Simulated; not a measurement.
## Phonon-limited resistivity of TiTe2 (P-3m1)

Aim: how strongly do electrons couple to phonons in TiTe2 (P-3m1), and what resistivity does that give?

Calculated with an electronic-structure code; DFT PBE, scalar-relativistic, plane waves, PAW; PAW set soft_1.

Report form: the programs' logs are mostly left out.

## 1. Starting point

The structure is trigonal, space group P-3m1 (No. 164). Conventional cell: a = 3.777 Å, b = 3.777 Å, c = 6.498 Å, α = 90.00°, β = 90.00°, γ = 120.00°. Nearest to Ti lie 6 Te at 2.77 Å. Te has 3 Ti at 2.77 Å nearest. Farther neighbours and most contacts between anions are not listed.

## 2. Relaxation

The structure is brought to rest under this functional.

File input.yaml:

```yaml
crystal:
  lattice:
    - [3.777, 0.0, 0.0]
    - [-1.8885, 3.2709779501, 0.0]
    - [0.0, 0.0, 6.498]
  atoms:
    - { symbol: Ti, position: [0.0, 0.0, 0.0] }
    - { symbol: Te, position: [0.6666666667, 0.3333333333, 0.2628] }
    - { symbol: Te, position: [0.3333333333, 0.6666666667, 0.7372] }
kpoints:
  mp_grid: { grid: [9, 9, 6] }
hamiltonian:
  xc: pbe
  pseudopotentials: { kind: paw, paw: { folder: soft_1 } }
scf:
  occupations: { method: gaussian, width: 0.1 }
output:
  forces: true
  stress: true
  eigenvalues: true
relax:
  adjacent_minimum: "off"
  f_tol: 0.005
  max_steps: 80
  cell: { stress_tol: 0.05 }
```

The run is started by

```console
> dft run input.yaml --threads 4 --pin off --max-ram 12288MiB --backend cpu --events-out ev --progress --plain --runs-dir out
```

The job ended after 19 s (4 threads of Arm Neoverse V1, shared host; peak memory 0.47 GiB).

Relaxation path:

```
step  energy less that of the first step (eV)  largest force component (eV/Å)  pressure (GPa)  volume (Å³)
   1                                   0.0000                          0.0269            0.93        80.28
   2                                  -0.0088                          0.0970           -0.03        84.61
   3                                  -0.0117                          0.1182           -0.61        84.25
   4                                  -0.0139                          0.0179           -0.10        83.99
   5                                  -0.0142                          0.0007            0.01        84.20
   6                                  -0.0142                          0.0018            0.02        84.37
   7                                  -0.0142                          0.0007            0.01        84.55
   8                                  -0.0142                          0.0000            0.00        84.66
  9*                                  -0.0148                          0.0000           -0.01        84.66
```

Relaxation steps marked * repeat the geometry before them on a plane-wave basis chosen anew for their cell, so energy and pressure can jump there.

Forces are held to the 12 operations that the run works with; a distortion that breaks them can't arise in this run.

```
conventional cell, symmetrised  before  after  change
                         a (Å)   3.777  3.768  -0.2 %
                         b (Å)   3.777  3.768  -0.2 %
                         c (Å)   6.498  6.884  +5.9 %
              volume (Å³/atom)   26.76  28.22  +5.5 %
```

The atoms that moved most (Å, as changes of fractional coordinates times the final cell):

```
atom     dx     dy      dz  length
 Te3  0.000  0.000   0.078   0.078
 Te2  0.000  0.000  -0.078   0.078
```

The relaxed structure:

```xyz
3
Lattice="3.7683 0.0000 0.0000 -1.8841 3.2634 0.0000 0.0000 0.0000 6.8844" Properties=species:S:1:pos:R:3 pbc="T T T"
Ti    0.0000    0.0000    0.0000
Te    1.8841    1.0878    1.7314
Te    0.0000    2.1756    5.1530
```

This step gave:

```
pressure          : -0.005812 GPa
volume per atom   : 28.22 Å³/atom
metallic on mesh  : yes
gap on the k-mesh : 0 eV
```

The largest force is now 4.6e-5 eV/Å and the largest stress component 0.0072 GPa.

## 3. Tight relaxation

No force is left; the cell is relaxed once more with another smearing and tight thresholds.

File input.yaml:

```yaml
crystal:
  lattice:
    - [3.7682845595, 0.0, 0.0]
    - [-1.8841422797, 3.2634301572, 0.0]
    - [0.0, 0.0, 6.8844253339]
  atoms:
    - { symbol: Ti, position: [0.0, 0.0, 0.0] }
    - { symbol: Te, position: [0.6666666667, 0.3333333333, 0.2515007917] }
    - { symbol: Te, position: [0.3333333333, 0.6666666667, 0.7484992083] }
kpoints:
  mp_grid: { grid: [9, 9, 4] }
hamiltonian:
  xc: pbe
  pseudopotentials: { kind: paw, paw: { folder: soft_1 } }
scf:
  occupations: { method: methfessel_paxton, width: 0.2 }
output:
  forces: true
  stress: true
  eigenvalues: true
  write_density: true
  write_potential: true
  elf: true
  volumetric_format: npy
relax:
  adjacent_minimum: "off"
  f_tol: 0.001
  max_steps: 60
  cell: { stress_tol: 0.01 }
```

Wall time 13 s (4 threads); peak memory 0.45 GiB; 48 s of CPU time.

Step by step:

```
step  energy less that of the first step (eV)  largest force component (eV/Å)  pressure (GPa)  volume (Å³)
   1                                   0.0000                          0.0099            0.00        84.66
   2                                   0.0000                          0.0200            0.02        84.85
   3                                  -0.0001                          0.0051            0.00        84.69
   4                                  -0.0003                          0.0075           -0.03        84.40
   5                                  -0.0005                          0.0260           -0.05        83.46
   6                                  -0.0006                          0.0005            0.00        83.76
   7                                  -0.0006                          0.0009            0.00        83.81
   8                                  -0.0005                          0.0009            0.00        83.81
```

The log counts 1 steps on a newly chosen plane-wave basis, not all of them marked here; energy and pressure can jump at such steps.

```
conventional cell, symmetrised  before  after  change
                         a (Å)   3.768  3.780  +0.3 %
                         b (Å)   3.768  3.780  +0.3 %
                         c (Å)   6.884  6.773  -1.6 %
              volume (Å³/atom)   28.22  27.94  -1.0 %
```

The atoms that moved most (Å, as changes of fractional coordinates times the final cell):

```
atom     dx     dy      dz  length
 Te3  0.000  0.000  -0.018   0.018
 Te2  0.000  0.000   0.018   0.018
```

The relaxed structure:

```cif
data_structure
_symmetry_space_group_name_H-M 'P 1'
_symmetry_Int_Tables_number 1
_cell_length_a 3.7801
_cell_length_b 3.7801
_cell_length_c 6.7728
_cell_angle_alpha 90.000
_cell_angle_beta 90.000
_cell_angle_gamma 120.000
_cell_volume 83.81
loop_
_atom_site_label
_atom_site_type_symbol
_atom_site_fract_x
_atom_site_fract_y
_atom_site_fract_z
_atom_site_occupancy
Ti1 Ti 0.00000 0.00000 0.00000 1
Te2 Te 0.66667 0.33333 0.25420 1
Te3 Te 0.33333 0.66667 0.74580 1
```

Numbers from this step:

- pressure: -9.60e-4 GPa
- volume per atom: 27.94 Å³/atom

Electrostatic potential energy in the ac plane at fractional y = 0.333, with atoms of Te within 0.2 Å of it. With pseudopotentials it is smooth inside the atoms' cores, unlike the true potential.

Values in eV, 24 rows by 14 columns, each cell a mean:
```
  7   5   4   5   6   9  11  12  13  13  13  12  11   9
  8   6   6   6   7   9  11  12  13  13  13  12  12  10
  9   7   6   7   8  10  11  12  13  13  13  13  12  11
  8   6   5   6   7   9  11  12  13  13  13  13  12  11
  7   4   2   3   6   9  11  12  13  13  13  13  12  10
  6   3   0   1   4   8  11  12  13  13  13  13  12  10
  7   3   1   2   5   8  11  12  13  13  13  13  12  10
  9   6   5   6   7  10  12  13  13  13  13  13  12  11
 11   9   9   9  10  11  12  13  13  14  14  13  13  12
 12  12  11  11  12  12  13  13  14  14  14  14  13  13
 13  13  13  13  13  13  13  14  14  14  14  14  13  13
 14  14  13  13  13  13  13  13  13  13  13  13  13  13
 13  14  14  14  13  13  12  11  11  10  10  11  12  13
 13  13  14  14  13  12  10   8   5   3   4   7   9  11
 12  13  13  13  12  10   5  -4 -13 -17 -16  -8   2   8
 10  12  13  13  11   7  -5 -19 -19 -14 -17 -22 -11   3
  9  12  13  12  10   3 -14 -20   0  10   8 -15 -19  -3
  8  11  12  12   9   1 -17 -16  11  14  14  -6 -22  -6
  8  11  12  12  10   3 -15 -20   3  14  10 -13 -20  -4
  9  11  11  11  10   6  -6 -19 -19 -13 -16 -21 -12   2
  9  10  10  10   9   8   3  -6 -15 -18 -17 -10   0   7
  8   8   7   7   8   9   8   6   2   0   1   5   7   9
  7   5   4   5   7   9  10  10  10   9   9  10  10   9
  7   4   3   4   6   8  10  11  12  12  12  11  11   9
```
Columns run along a (3.8 Å; values clipped at the 3rd and 97th percentile), rows up along c (6.8 Å). Atoms in or near the plane, at fractional coordinates: Te at (0.67, 0.25).

ELF in the ac plane at fractional y = 0.333, with atoms of Te within 0.2 Å of it. It is the smooth field of the valence electrons, not physical close to the nuclei.

Ten even steps from '0' (0.02) to '9' (0.74), each cell a mean:
```
11111112222211
33333321111122
67777642100135
89998753100246
88888853100247
88888753100147
88888752000147
88888742000136
78988631000024
57876310000012
23442100010000
00110012454310
10000258999863
30002589999997
62014898767889
73126876423578
74236864100257
85347752000147
85347853000257
85347875322468
63125886545678
31012688767787
10001257777764
00000124555432
```
Columns run along a (3.8 Å), rows up along c (6.8 Å). Atoms in or near the plane, at fractional coordinates: Te at (0.67, 0.25).

Valence density in the ac plane at fractional y = 0.333, with atoms of Te within 0.2 Å of it. It is the smooth field of the valence electrons, not physical close to the nuclei.

Ten steps, logarithmic in the rise over the least value, from '0' (0 e/Å³) to '9' (17 e/Å³), each cell a mean:
```
11111100000000
11211100000001
12221100000001
12222110000001
22222110000011
22222110000001
22222110000001
12221100000001
11111000000000
00000000000000
00000000000000
00000000000000
00000001111100
00000011222210
00000123344321
10001134676532
10001236898742
11011246999753
11011246899743
11111234676532
11111123344322
11111112222221
11111111111111
11111111111111
```
Columns run along a (3.8 Å), rows up along c (6.8 Å). Atoms in or near the plane, at fractional coordinates: Te at (0.67, 0.25).

The largest force is now 9.3e-4 eV/Å and the largest stress component 0.0046 GPa, small enough for phonons.

## 4. Phonons by linear response: q 2×2×1, k 6×6×3

Couplings are defined for a stable lattice alone, so phonons come first.

File input.yaml:

```yaml
crystal:
  lattice:
    - [3.7801021787, 0.0, 0.0]
    - [-1.8900510893, 3.2736645157, 0.0]
    - [0.0, 0.0, 6.7728417163]
  atoms:
    - { symbol: Ti, position: [0.0, 0.0, 0.0] }
    - { symbol: Te, position: [0.6666666667, 0.3333333333, 0.2541967521] }
    - { symbol: Te, position: [0.3333333333, 0.6666666667, 0.7458032479] }
kpoints:
  mp_grid: { grid: [6, 6, 3] }
hamiltonian:
  xc: pbe
  pseudopotentials: { kind: paw, paw: { folder: soft_1 } }
scf:
  occupations: { method: methfessel_paxton, width: 0.2 }
output:
  eigenvalues: true
phonons:
  method: dfpt
  qmesh: [2, 2, 1]
  temperatures: { t_max: 1000, t_step: 50 }
  qpath:
    path:
      - [[0.0, 0.0, 0.0], [0.5, 0.0, 0.0], [0.33333333, 0.33333333, 0.0], [0.0, 0.0, 0.0], [0.0, 0.0, 0.5], [0.5, 0.0, 0.5], [0.33333333, 0.33333333, 0.5], [0.0, 0.0, 0.5]]
      - [[0.5, 0.0, 0.5], [0.5, 0.0, 0.0]]
      - [[0.33333333, 0.33333333, 0.5], [0.33333333, 0.33333333, 0.0]]
    npoints: 10
```

The job ended after 24 s (4 threads; peak memory 0.6 GiB).

Numbers from this step:

- zero point energy: 0.06984 eV/cell
- share of imaginary modes in the plain interpolation between solved wavevectors: 0
- highest frequency, solved or plainly interpolated: 265.8 cm⁻¹
- Debye temperature (second moment): 253 K

Solved on the 2×2×1 mesh alone; all other wavevectors are interpolated, and an axis with one point has no dispersion of its own. The phonon branches at the labelled points (cm⁻¹):

```
    point  branch 1  branch 2  branch 3  branch 4  branch 5  branch 6  branch 7  branch 8  branch 9
        Γ         0         0         0        94        94       135       170       170       264
  halfway        54        64        90        91       109       118       138       202       239
        M        82        84        89        95       101       116       133       192       245
  halfway        84        84        92        94       108       126       146       191       229
        K        84        84        89       113       113       113       190       190       194
  halfway        58        79        90        95       109       115       138       208       230
        Γ         0         0         0        94        94       135       170       170       264
  halfway        33        33        46        86        86       124       171       171       265
        A        59        59        68        68        77       105       172       172       266
  halfway        71        79        83        84       105       112       139       201       240
        L        82        83        89       101       106       114       125       194       245
  halfway        80        83        87       106       111       121       146       192       229
        H        80        80        87       115       116       116       189       189       194
  halfway        71        82        88        92       108       110       138       206       231
        A        59        59        68        68        77       105       172       172       266
jump to L        82        83        89       101       106       114       125       194       245
  halfway        82        85        89        98       101       118       128       193       245
        M        82        84        89        95       101       116       133       192       245
jump to H        80        80        87       115       116       116       189       189       194
  halfway        82        82        88       114       115       115       189       189       194
        K        84        84        89       113       113       113       190       190       194
```

Lowest modes at the softest wavevector of the mesh. Modes at q = (0.000, 0.500, 0.000), with each element's share of the kinetic energy:

```
mode  frequency (cm⁻¹)  Ti %  Te %
   1              81.9     0   100
   2              84.5    12    88
   3              89.3   100     0
   4              95.1    22    78
   5             100.9     0   100
   6             116.0     0   100
```

Displacements in mode 1 (81.9 cm⁻¹), the largest set to 1, in the home cell:
```
Ti1 -0.15  0.00  0.00
Te2  1.00  0.00  0.00
Te3 -1.00  0.00  0.00
```

Displacements in mode 5 (100.9 cm⁻¹), the largest set to 1, in the home cell:
```
Ti1  0.00  0.00  0.00
Te2 -1.00  0.00  0.00
Te3 -1.00  0.00  0.00
```

Among the solved wavevectors the lowest mode, translations apart, is 81.9 cm⁻¹, so these are real on this k mesh.

## 5. Coupling and resistivity: q 2×2×1, k 6×6×3, scattering 8×8×8

The cheapest meshes give a first estimate and the cost of a run.

input.yaml: that of step 4 with these lines changed.

```diff
@@ -28 +28,6 @@
     npoints: 10
+  electrical_resistivity:
+    mesh: [8, 8, 8]
+    temperatures: [20.0, 50.0, 77.0, 100.0, 150.0, 200.0, 300.0, 400.0, 600.0, 800.0]
+  superconductivity: { mesh: [8, 8, 8], eliashberg_equations: false }
+  electron_occupations: "off"
```

Elapsed: 55 s, on 4 threads; peak memory 0.95 GiB; 3.3 min of CPU time.

This step gave:

| Property | Result |
| --- | --- |
| resistivity at 300 K | 116 μΩ cm, mean of the axes |
| coupling constant λ | 0.6034 |
| density of states at the Fermi level | 2.698 states/eV a spin and cell |
| log mean phonon energy ħω_log | 12.93 meV |
| transport coupling constant λ_tr | 2.29, 2.29, 1.495 (xx, yy, zz) |
| Drude plasma energy | 2.481, 2.481, 1.735 eV (xx, yy, zz) |
| resistivity times mean free path | 35.58, 35.58, 53.74 × 10⁻¹⁶ Ω m² (xx, yy, zz) |
| second-moment phonon energy ħω₂ | 14.47 meV |

Resistivity, by row:

```
T (K)  ρ_xx (μΩ cm)    ρ_yy    ρ_zz  ρ by Ziman's lowest order, mean  ρ by relaxation times, mean  within 2 % of the coarser mesh
   20        0.1546  0.1546  0.3231                           0.5686                       0.2259                              no
   50         7.148   7.148   9.775                            12.16                        7.685                              no
   77         19.54   19.54   25.43                            26.71                        20.19                              no
  100         30.45   30.45      40                            38.87                        31.48                              no
  150         51.62   51.62   69.37                            63.19                        53.72                              no
  200         70.55   70.55   95.66                            85.17                        73.57                              no
  300         103.9   103.9   140.2                            124.7                        107.9                              no
  400           134     134   178.8                            160.3                        138.4                              no
  600           185     185   241.1                            222.9                        188.6                              no
  800         225.9   225.9   288.1                            276.6                        227.9                              no
```

By its own test the run is not converged in the mesh. λ = 0.603 and 116 μΩ cm at 300 K. The run's own test puts 13 % between its two finest meshes on the component of the resistivity at 300 K that moves most, so it is not converged. By the run's own test λ moves by 74 % between its two finest scattering meshes.

[end of part 1 of 3]

[Logs are printed without paths, hosts, clocks, repeated set-up lines and the standing remarks that a program may print on its own settings, such as how far it seeks lower states.]

[Hosts, paths, dates, database ids (printed as entryN), source tags and the programs' standing remarks are cut or masked in the printed files.]
